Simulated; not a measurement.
# Magnetic state of HoB2C2 from several starts, part 2 of 2

Does HoB2C2 prefer parallel or opposed moments?

Plane-wave spin-polarised DFT; first run at PBE with U = 6 eV on Ho f; each input names its own settings.

So far, largest site moment (μB): step 2 (order 1, typed as ferro ++) 3.99; step 3 (order 2, typed as antiferro +−) 4.00.

In doubt: a part-filled 4f shell, where there is one, can sit in one of many states (steps 4, 5, 6, 7), so energies may not be the lowest and differences between runs may mislead; couplings from runs with rigid moments are approximate, which bears on exchange couplings and what follows from them; derivatives with an open 4f shell can jump between states (in some of the runs), which bears on exchange couplings and what follows from them.

## 4. Run 3 (antiferro q=(0,0,1/2) +−+−)

Level of this step: PBE with U = 6 eV on Ho f; plane-wave spin-polarised DFT, collinear, default PAW files, self-consistent single point.

Wavevectors q are in fractions of the reciprocal vectors of the first cell as typed.

The shells start from the occupation matrices of the lowest run so far, in the hope that the orders share one orbital state.

This order needs a doubled cell of 20 atoms.

File input.yaml:

```yaml
crystal:
  lattice:
    - [5.3414, 0.0, 0.0]
    - [0.0, 5.3414, 0.0]
    - [0.0, 0.0, 7.0722]
  atoms:
    - { symbol: Ho, position: [0.0, 0.0, 0.0], spin: 4.0 }
    - { symbol: Ho, position: [0.0, 0.0, 0.5], spin: -4.0 }
    - { symbol: Ho, position: [0.5, 0.5, 0.0], spin: 4.0 }
    - { symbol: Ho, position: [0.5, 0.5, 0.5], spin: -4.0 }
    - { symbol: B, position: [0.3626, 0.8626, 0.25] }
    - { symbol: B, position: [0.3626, 0.8626, 0.75] }
    - { symbol: B, position: [0.1374, 0.3626, 0.25] }
    - { symbol: B, position: [0.1374, 0.3626, 0.75] }
    - { symbol: B, position: [0.6374, 0.1374, 0.25] }
    - { symbol: B, position: [0.6374, 0.1374, 0.75] }
    - { symbol: B, position: [0.8626, 0.6374, 0.25] }
    - { symbol: B, position: [0.8626, 0.6374, 0.75] }
    - { symbol: C, position: [0.162, 0.662, 0.25] }
    - { symbol: C, position: [0.162, 0.662, 0.75] }
    - { symbol: C, position: [0.338, 0.162, 0.25] }
    - { symbol: C, position: [0.338, 0.162, 0.75] }
    - { symbol: C, position: [0.838, 0.338, 0.25] }
    - { symbol: C, position: [0.838, 0.338, 0.75] }
    - { symbol: C, position: [0.662, 0.838, 0.25] }
    - { symbol: C, position: [0.662, 0.838, 0.75] }
magnetization:
  spin_polarized: true
kpoints:
  mp_grid: { grid: [8, 8, 6] }
hamiltonian:
  xc: pbe
  hubbard:
    occupation_matrices:
      a0_more:
        matrix:
          - [0.9967, 0.0, 0.0, 0.0002, -0.0002, 0.0, 0.0]
          - [0.0, 0.9972, -0.0002, 0.0, 0.0, 0.0, -0.0001]
          - [0.0, -0.0002, 0.9968, 0.0, 0.0, -0.0002, -0.0001]
          - [0.0002, 0.0, 0.0, 0.9965, -0.0002, 0.0, 0.0]
          - [-0.0002, 0.0, 0.0, -0.0002, 0.9966, 0.0, 0.0]
          - [0.0, 0.0, -0.0002, 0.0, 0.0, 0.9965, 0.0003]
          - [0.0, -0.0001, -0.0001, 0.0, 0.0, 0.0003, 0.9963]
      a0_less:
        matrix:
          - [0.2865, 0.0, 0.0, 0.3522, -0.2681, 0.0, 0.0]
          - [0.0, 0.8991, -0.2563, 0.0, 0.0, -0.0304, -0.1474]
          - [0.0, -0.2563, 0.2254, 0.0, 0.0, -0.2836, -0.1497]
          - [0.3522, 0.0, 0.0, 0.469, -0.3334, 0.0, 0.0]
          - [-0.2681, 0.0, 0.0, -0.3334, 0.2816, 0.0, 0.0]
          - [0.0, -0.0304, -0.2836, 0.0, 0.0, 0.6033, 0.391]
          - [0.0, -0.1474, -0.1497, 0.0, 0.0, 0.391, 0.2842]
      a1_more:
        matrix:
          - [0.9967, 0.0, 0.0, -0.0002, -0.0002, 0.0, 0.0]
          - [0.0, 0.9968, -0.0002, 0.0, 0.0, 0.0001, 0.0002]
          - [0.0, -0.0002, 0.9972, 0.0, 0.0, 0.0001, 0.0]
          - [-0.0002, 0.0, 0.0, 0.9965, 0.0002, 0.0, 0.0]
          - [-0.0002, 0.0, 0.0, 0.0002, 0.9966, 0.0, 0.0]
          - [0.0, 0.0001, 0.0001, 0.0, 0.0, 0.9963, 0.0003]
          - [0.0, 0.0002, 0.0, 0.0, 0.0, 0.0003, 0.9965]
      a1_less:
        matrix:
          - [0.2865, 0.0, 0.0, -0.3522, -0.2681, 0.0, 0.0]
          - [0.0, 0.2254, -0.2563, 0.0, 0.0, 0.1497, 0.2836]
          - [0.0, -0.2563, 0.8991, 0.0, 0.0, 0.1474, 0.0304]
          - [-0.3522, 0.0, 0.0, 0.469, 0.3334, 0.0, 0.0]
          - [-0.2681, 0.0, 0.0, 0.3334, 0.2816, 0.0, 0.0]
          - [0.0, 0.1497, 0.1474, 0.0, 0.0, 0.2842, 0.391]
          - [0.0, 0.2836, 0.0304, 0.0, 0.0, 0.391, 0.6033]
    sites:
      - { site: 0, l: f, u_eff: 6.0, starting_ns: [{ spin: up, occupation_matrix: a0_more }, { spin: down, occupation_matrix: a0_less }] }
      - { site: 1, l: f, u_eff: 6.0, starting_ns: [{ spin: up, occupation_matrix: a0_less }, { spin: down, occupation_matrix: a0_more }] }
      - { site: 2, l: f, u_eff: 6.0, starting_ns: [{ spin: up, occupation_matrix: a1_more }, { spin: down, occupation_matrix: a1_less }] }
      - { site: 3, l: f, u_eff: 6.0, starting_ns: [{ spin: up, occupation_matrix: a1_less }, { spin: down, occupation_matrix: a1_more }] }
scf:
  occupations: { method: fermi_dirac, width: 0.05 }
  lower_state_search: "off"
checkpoint:
  write: ground.run
  compress: false
  write_wavefunctions: false
  write_every: 100000
```

On the command line:

```sh
$ dft run input.yaml --threads 4 --pin off --max-ram 15360MiB --backend cpu --events-out ev --progress --plain --runs-dir out
```

Numbers of over 12 decimals in the logs are rounded to 6 here.

The program printed:

```text
[...]
Crystal: 20 atoms, lattice volume = 201.774 Å³
Basis set: ecut = 420 eV, 3935 PW (Γ)
Bands: 98, of which v1, the nominal top of the filled ones, is band 70 counted from 1 (69 counted from 0)
Symmetry: 8 space group operations
k-points: 84 of 384
[...]
Starting moments: Σ|m| = 16 μB on 4 of 20 sites
[...]
Free energy (F): -48537.657500 eV
[...]
Internal energy: -48537.629661 eV  (E = F + TS)
E sigma→0 (E₀):  -48537.643580 eV
Entropy (-TS):   -0.027840 eV (-1.392 meV/atom)
Fermi energy:    14.126071 eV
[...]
--- Specified on-site occupations, and those of the state reported ---
  electrons in the specified blocks: 40.1028 specified, 40.1057 found
[...]
Occupation matrices written to <dir>
[key lines of the parts left out:]
SCF converged after 26 iterations
Magnetization: 0.0000 μB (70.0000 up, 70.0000 down)
```

Run time: 1.7 min. Hardware: 4 threads of Arm Neoverse V1, shared host; peak memory 2.8 GiB; 6.8 min of CPU time.

Site moment by atom:

```csv
atom,site moment (μB)
Ho1,3.99
Ho2,-3.99
Ho3,3.99
Ho4,-3.99
B5,0.00
B6,0.00
B7,0.00
B8,0.00
B9,0.00
B10,0.00
B11,0.00
B12,0.00
C13,0.00
C14,0.00
C15,0.00
C16,0.00
C17,0.00
C18,0.00
C19,0.00
C20,0.00
```

The run ends antiferromagnetic, with moments up to 3.99 μB, 0.110 meV an atom above the first run in free energy.

## 5. Run 4 (antiferro q=(1/2,1/2,0) +−+−)

A self-consistent run from these starting moments shows which magnetic state they lead to.

The shells start from the occupation matrices of the lowest run so far, in the hope that the orders share one orbital state.

The cell is doubled to 20 atoms to hold this order.

This run holds the same structure in another cell (a 5.341 → 10.683 Å, b 5.341 → 7.554 Å, c 7.072 → 3.536 Å, γ 90.0 → 45.0°).

input.yaml, the sections that differ from step 4:

```yaml
crystal:
  lattice:
    - [10.6828, 0.0, 0.0]
    - [5.3414, 5.3414, 0.0]
    - [0.0, 0.0, 3.5361]
  atoms:
    - { symbol: Ho, position: [0.0, 0.0, 0.0], spin: 4.0 }
    - { symbol: Ho, position: [0.5, 0.0, 0.0], spin: -4.0 }
    - { symbol: Ho, position: [0.0, 0.5, 0.0], spin: 4.0 }
    - { symbol: Ho, position: [0.5, 0.5, 0.0], spin: -4.0 }
    - { symbol: B, position: [0.75, 0.8626, 0.5] }
    - { symbol: B, position: [0.25, 0.8626, 0.5] }
    - { symbol: B, position: [0.8874, 0.3626, 0.5] }
    - { symbol: B, position: [0.3874, 0.3626, 0.5] }
    - { symbol: B, position: [0.25, 0.1374, 0.5] }
    - { symbol: B, position: [0.75, 0.1374, 0.5] }
    - { symbol: B, position: [0.1126, 0.6374, 0.5] }
    - { symbol: B, position: [0.6126, 0.6374, 0.5] }
    - { symbol: C, position: [0.75, 0.662, 0.5] }
    - { symbol: C, position: [0.25, 0.662, 0.5] }
    - { symbol: C, position: [0.088, 0.162, 0.5] }
    - { symbol: C, position: [0.588, 0.162, 0.5] }
    - { symbol: C, position: [0.25, 0.338, 0.5] }
    - { symbol: C, position: [0.75, 0.338, 0.5] }
    - { symbol: C, position: [0.912, 0.838, 0.5] }
    - { symbol: C, position: [0.412, 0.838, 0.5] }
kpoints:
  mp_grid: { grid: [4, 8, 12] }
# magnetization, hamiltonian, scf, checkpoint: as in step 4
```

The program printed:

```text
[...]
Crystal: 20 atoms, lattice volume = 201.774 Å³
Basis set: ecut = 420 eV, 3939 PW (Γ)
Bands: 98, of which v1, the nominal top of the filled ones, is band 70 counted from 1 (69 counted from 0)
Symmetry: 8 space group operations
[...]
k-points: 91 of 384
[...]
Starting moments: Σ|m| = 16 μB on 4 of 20 sites
[...]
Free energy (F): -48537.658465 eV
[...]
Internal energy: -48537.630452 eV  (E = F + TS)
E sigma→0 (E₀):  -48537.644459 eV
Entropy (-TS):   -0.028013 eV (-1.401 meV/atom)
Fermi energy:    14.129986 eV
[...]
--- Specified on-site occupations, and those of the state reported ---
  electrons in the specified blocks: 40.1028 specified, 40.1029 found
[...]
Occupation matrices written to <dir>
[key lines of the parts left out:]
SCF converged after 21 iterations
Magnetization: 0.0000 μB (70.0000 up, 70.0000 down)
```

Elapsed: 87 s, on 4 threads; peak memory 3 GiB; 5.8 min of CPU time.

The run ends antiferromagnetic, with moments up to 3.99 μB, 0.0619 meV an atom above the first run in free energy.

## 6. Start 5: antiferro q=(0,1/2,0) +−+−

The density is converged from the given moments; the state reached depends on that start.

The shells start from the occupation matrices of the lowest run so far, in the hope that the orders share one orbital state.

The cell is doubled to 20 atoms to hold this order.

This run holds the same structure in another cell (a 10.683 → 5.341 Å, b 7.554 → 10.683 Å, γ 45.0 → 90.0°).

input.yaml, the sections that differ from step 5:

```yaml
crystal:
  lattice:
    - [5.3414, 0.0, 0.0]
    - [0.0, 10.6828, 0.0]
    - [0.0, 0.0, 3.5361]
  atoms:
    - { symbol: Ho, position: [0.0, 0.0, 0.0], spin: 4.0 }
    - { symbol: Ho, position: [0.0, 0.5, 0.0], spin: -4.0 }
    - { symbol: Ho, position: [0.5, 0.25, 0.0], spin: 4.0 }
    - { symbol: Ho, position: [0.5, 0.75, 0.0], spin: -4.0 }
    - { symbol: B, position: [0.3626, 0.4313, 0.5] }
    - { symbol: B, position: [0.3626, 0.9313, 0.5] }
    - { symbol: B, position: [0.1374, 0.1813, 0.5] }
    - { symbol: B, position: [0.1374, 0.6813, 0.5] }
    - { symbol: B, position: [0.6374, 0.0687, 0.5] }
    - { symbol: B, position: [0.6374, 0.5687, 0.5] }
    - { symbol: B, position: [0.8626, 0.3187, 0.5] }
    - { symbol: B, position: [0.8626, 0.8187, 0.5] }
    - { symbol: C, position: [0.162, 0.331, 0.5] }
    - { symbol: C, position: [0.162, 0.831, 0.5] }
    - { symbol: C, position: [0.338, 0.081, 0.5] }
    - { symbol: C, position: [0.338, 0.581, 0.5] }
    - { symbol: C, position: [0.838, 0.169, 0.5] }
    - { symbol: C, position: [0.838, 0.669, 0.5] }
    - { symbol: C, position: [0.662, 0.419, 0.5] }
    - { symbol: C, position: [0.662, 0.919, 0.5] }
kpoints:
  mp_grid: { grid: [8, 4, 12] }
# magnetization, hamiltonian, scf, checkpoint: as in step 5
```

The program printed:

```text
[...]
Crystal: 20 atoms, lattice volume = 201.774 Å³
Basis set: ecut = 420 eV, 3921 PW (Γ)
Bands: 98, of which v1, the nominal top of the filled ones, is band 70 counted from 1 (69 counted from 0)
Symmetry: 2 space group operations
k-points: 126 of 384 (time reversal used)
[...]
Starting moments: Σ|m| = 16 μB on 4 of 20 sites
[...]
Free energy (F): -48537.664923 eV
[...]
Internal energy: -48537.637052 eV  (E = F + TS)
E sigma→0 (E₀):  -48537.650987 eV
Entropy (-TS):   -0.027870 eV (-1.394 meV/atom)
Fermi energy:    14.128449 eV
[...]
--- Specified on-site occupations, and those of the state reported ---
  electrons in the specified blocks: 40.1028 specified, 40.1042 found
[...]
Occupation matrices written to <dir>
[key lines of the parts left out:]
SCF converged after 16 iterations
Magnetization: 0.0000 μB (70.0000 up, 70.0000 down)
```

Elapsed: 2.4 min, on 4 threads; peak memory 3.7 GiB.

The run ends antiferromagnetic, with moments up to 4.00 μB, 0.261 meV an atom below the first run in free energy.

## 7. Start 6: ferro ++

The same order again, its shells started from the orbital state of the lowest run.

File input.yaml:

```yaml
crystal:
  lattice:
    - [5.3414, 0.0, 0.0]
    - [0.0, 5.3414, 0.0]
    - [0.0, 0.0, 3.5361]
  atoms:
    - { symbol: Ho, position: [0.0, 0.0, 0.0], spin: 4.0 }
    - { symbol: Ho, position: [0.5, 0.5, 0.0], spin: 4.0 }
    - { symbol: B, position: [0.3626, 0.8626, 0.5] }
    - { symbol: B, position: [0.1374, 0.3626, 0.5] }
    - { symbol: B, position: [0.6374, 0.1374, 0.5] }
    - { symbol: B, position: [0.8626, 0.6374, 0.5] }
    - { symbol: C, position: [0.162, 0.662, 0.5] }
    - { symbol: C, position: [0.338, 0.162, 0.5] }
    - { symbol: C, position: [0.838, 0.338, 0.5] }
    - { symbol: C, position: [0.662, 0.838, 0.5] }
magnetization:
  spin_polarized: true
kpoints:
  mp_grid: { grid: [8, 8, 12] }
hamiltonian:
  xc: pbe
  hubbard:
    occupation_matrices:
      a0_more:
        matrix:
          - [0.9967, 0.0, 0.0, 0.0002, -0.0002, 0.0, 0.0]
          - [0.0, 0.9972, -0.0002, 0.0, 0.0, 0.0, -0.0001]
          - [0.0, -0.0002, 0.9968, 0.0, 0.0, -0.0002, -0.0001]
          - [0.0002, 0.0, 0.0, 0.9965, -0.0002, 0.0, 0.0]
          - [-0.0002, 0.0, 0.0, -0.0002, 0.9966, 0.0, 0.0]
          - [0.0, 0.0, -0.0002, 0.0, 0.0, 0.9965, 0.0003]
          - [0.0, -0.0001, -0.0001, 0.0, 0.0, 0.0003, 0.9963]
      a0_less:
        matrix:
          - [0.2865, 0.0, 0.0, 0.3522, -0.2681, 0.0, 0.0]
          - [0.0, 0.8991, -0.2563, 0.0, 0.0, -0.0304, -0.1474]
          - [0.0, -0.2563, 0.2254, 0.0, 0.0, -0.2836, -0.1497]
          - [0.3522, 0.0, 0.0, 0.469, -0.3334, 0.0, 0.0]
          - [-0.2681, 0.0, 0.0, -0.3334, 0.2816, 0.0, 0.0]
          - [0.0, -0.0304, -0.2836, 0.0, 0.0, 0.6033, 0.391]
          - [0.0, -0.1474, -0.1497, 0.0, 0.0, 0.391, 0.2842]
      a1_more:
        matrix:
          - [0.9967, 0.0, 0.0, -0.0002, -0.0002, 0.0, 0.0]
          - [0.0, 0.9968, -0.0002, 0.0, 0.0, 0.0001, 0.0002]
          - [0.0, -0.0002, 0.9972, 0.0, 0.0, 0.0001, 0.0]
          - [-0.0002, 0.0, 0.0, 0.9965, 0.0002, 0.0, 0.0]
          - [-0.0002, 0.0, 0.0, 0.0002, 0.9966, 0.0, 0.0]
          - [0.0, 0.0001, 0.0001, 0.0, 0.0, 0.9963, 0.0003]
          - [0.0, 0.0002, 0.0, 0.0, 0.0, 0.0003, 0.9965]
      a1_less:
        matrix:
          - [0.2865, 0.0, 0.0, -0.3522, -0.2681, 0.0, 0.0]
          - [0.0, 0.2254, -0.2563, 0.0, 0.0, 0.1497, 0.2836]
          - [0.0, -0.2563, 0.8991, 0.0, 0.0, 0.1474, 0.0304]
          - [-0.3522, 0.0, 0.0, 0.469, 0.3334, 0.0, 0.0]
          - [-0.2681, 0.0, 0.0, 0.3334, 0.2816, 0.0, 0.0]
          - [0.0, 0.1497, 0.1474, 0.0, 0.0, 0.2842, 0.391]
          - [0.0, 0.2836, 0.0304, 0.0, 0.0, 0.391, 0.6033]
    sites:
      - { site: 0, l: f, u_eff: 6.0, starting_ns: [{ spin: up, occupation_matrix: a0_more }, { spin: down, occupation_matrix: a0_less }] }
      - { site: 1, l: f, u_eff: 6.0, starting_ns: [{ spin: up, occupation_matrix: a1_more }, { spin: down, occupation_matrix: a1_less }] }
scf:
  occupations: { method: fermi_dirac, width: 0.05 }
  lower_state_search: "off"
checkpoint:
  write: ground.run
  compress: false
  write_wavefunctions: false
  write_every: 100000
```

The program printed:

```text
[...]
Crystal: 10 atoms, lattice volume = 100.887 Å³
Basis set: ecut = 420 eV, 1947 PW (Γ)
Bands: 49, of which v1, the nominal top of the filled ones, is band 35 counted from 1 (34 counted from 0)
Symmetry: 8 space group operations
k-points: 147 of 768
[...]
Starting moments: Σ|m| = 8 μB on 2 of 10 sites
[...]
Free energy (F): -24268.829851 eV
[...]
Internal energy: -24268.815225 eV  (E = F + TS)
E sigma→0 (E₀):  -24268.822538 eV
Entropy (-TS):   -0.014626 eV (-1.463 meV/atom)
Fermi energy:    14.133196 eV
[...]
--- Specified on-site occupations, and those of the state reported ---
  electrons in the specified blocks: 20.0514 specified, 20.0510 found
[...]
Occupation matrices written to <dir>
[key lines of the parts left out:]
SCF converged after 16 iterations
Magnetization: 8.1061 μB (39.0530 up, 30.9470 down)
```

The job ended after 38 s (4 threads; peak memory 1.4 GiB; 2.5 min of CPU time).

The run ends ferromagnetic, with moments up to 3.99 μB.

It ends on the same state as the earlier run of this order.

## 8. Energies of the orders

Lowest of the starts tried; no proof of the ground state. Ranking, by row:

| typed order | final state | order kept | energy over the lowest (meV an atom) | energy (meV a magnetic atom) | largest moment (μB) | net moment (μB a cell) | atoms |
| --- | --- | --- | --- | --- | --- | --- | --- |
| antiferro +- | antiferromagnetic | yes | 0 | 0 | 4 | 0 | 10 |
| antiferro q=(0,1/2,0) +-+- | antiferromagnetic | yes | 0.162 | 0.808 | 3.996 | 0 | 20 |
| ferro ++ | ferromagnetic | yes | 0.423 | 2.113 | 3.993 | 8.106 | 10 |
| antiferro q=(1/2,1/2,0) +-+- | antiferromagnetic | yes | 0.484 | 2.422 | 3.99 | 0 | 20 |
| antiferro q=(0,0,1/2) +-+- | antiferromagnetic | yes | 0.533 | 2.663 | 3.986 | 0 | 20 |

## 9. Do the couplings give these energies?

Couplings from a run on the lowest state (rigid moments), the nearest shells, then any above a tenth of the largest J:

```csv
pair,distance (Å),mean J (meV),range within the shell (meV)
Ho–Ho,3.54,0.331,0
Ho–Ho,3.78,-0.0839,0.14
Ho–Ho,5.17,-0.0198,0.092
Ho–Ho,5.34,0.0669,0.0097
Ho–Ho,6.41,0.00333,0.020
Ho–Ho,7.07,-0.163,0
Ho–Ho,7.55,-0.0405,0
Ho–Ho,8.02,-0.0484,0.0064
Ho–Ho,10.61,-0.0403,0
```

With E = −Σ J e·e over ordered pairs, summed pair by pair out to 11.88 Å, the orders cost (meV a magnetic atom):

| typed order | self-consistent | from the couplings |
| --- | --- | --- |
| antiferro +- | 0.0 | 0.0 |
| antiferro q=(0,1/2,0) +-+- | 0.8 | 0.9 |
| ferro ++ | 2.1 | 2.0 |
| antiferro q=(1/2,1/2,0) +-+- | 2.4 | 2.4 |
| antiferro q=(0,0,1/2) +-+- | 2.7 | 3.0 |

## 10. Results

* lowest state found: antiferromagnetic (typed antiferro +−)
* largest site moment in that state: 4.00 μB
* net moment a cell in that state: 0 μB
* next state: antiferromagnetic, 0.808 meV a magnetic atom higher

In words: Of the runs that finished, the antiferromagnetic state from the start «antiferro +−» lies lowest, with moments up to 4.00 μB, 0.81 meV a magnetic atom below the next, another antiferromagnetic state. The two lowest states lie so close that the mesh, the functional or spin–orbit coupling could swap them. The moments on Ho change by no more than 1 % between the orders, so they keep their size. The couplings rank the orders as the self-consistent runs do; the largest miss is 0.304 meV, on an order at 2.66 meV.

**Limits.** Only free energies at a smearing of 0.05 eV are compared; with states at the Fermi level the differences shift at zero width. Only 5 distinct collinear end states were compared; further patterns, canted and longer-period orders are not in the ranking. The cell is a database entry; whether it is the phase that this substance takes at low temperature was not checked, so the results belong to this structure alone. The program's own search for lower states was off in the run that this rests on. Open f shells have many stationary orbital fillings and no spin–orbit coupling acts here, so the state need not be the lowest and spin-only moments miss the orbital part.

[Logs and program files are shortened in this print: banners, set-up blocks, solver, clock and traceback lines can be left out without a mark of their own.]

[Logs are printed without paths, hosts, clocks, repeated set-up lines and the standing remarks that a program may print on its own settings, such as how far it seeks lower states.]

[Hosts, paths, dates, database ids (printed as entryN), source tags and the programs' standing remarks are cut or masked in the printed files.]

[Where a cell is said to come from a database of computed structures, the database is the Materials Project.]
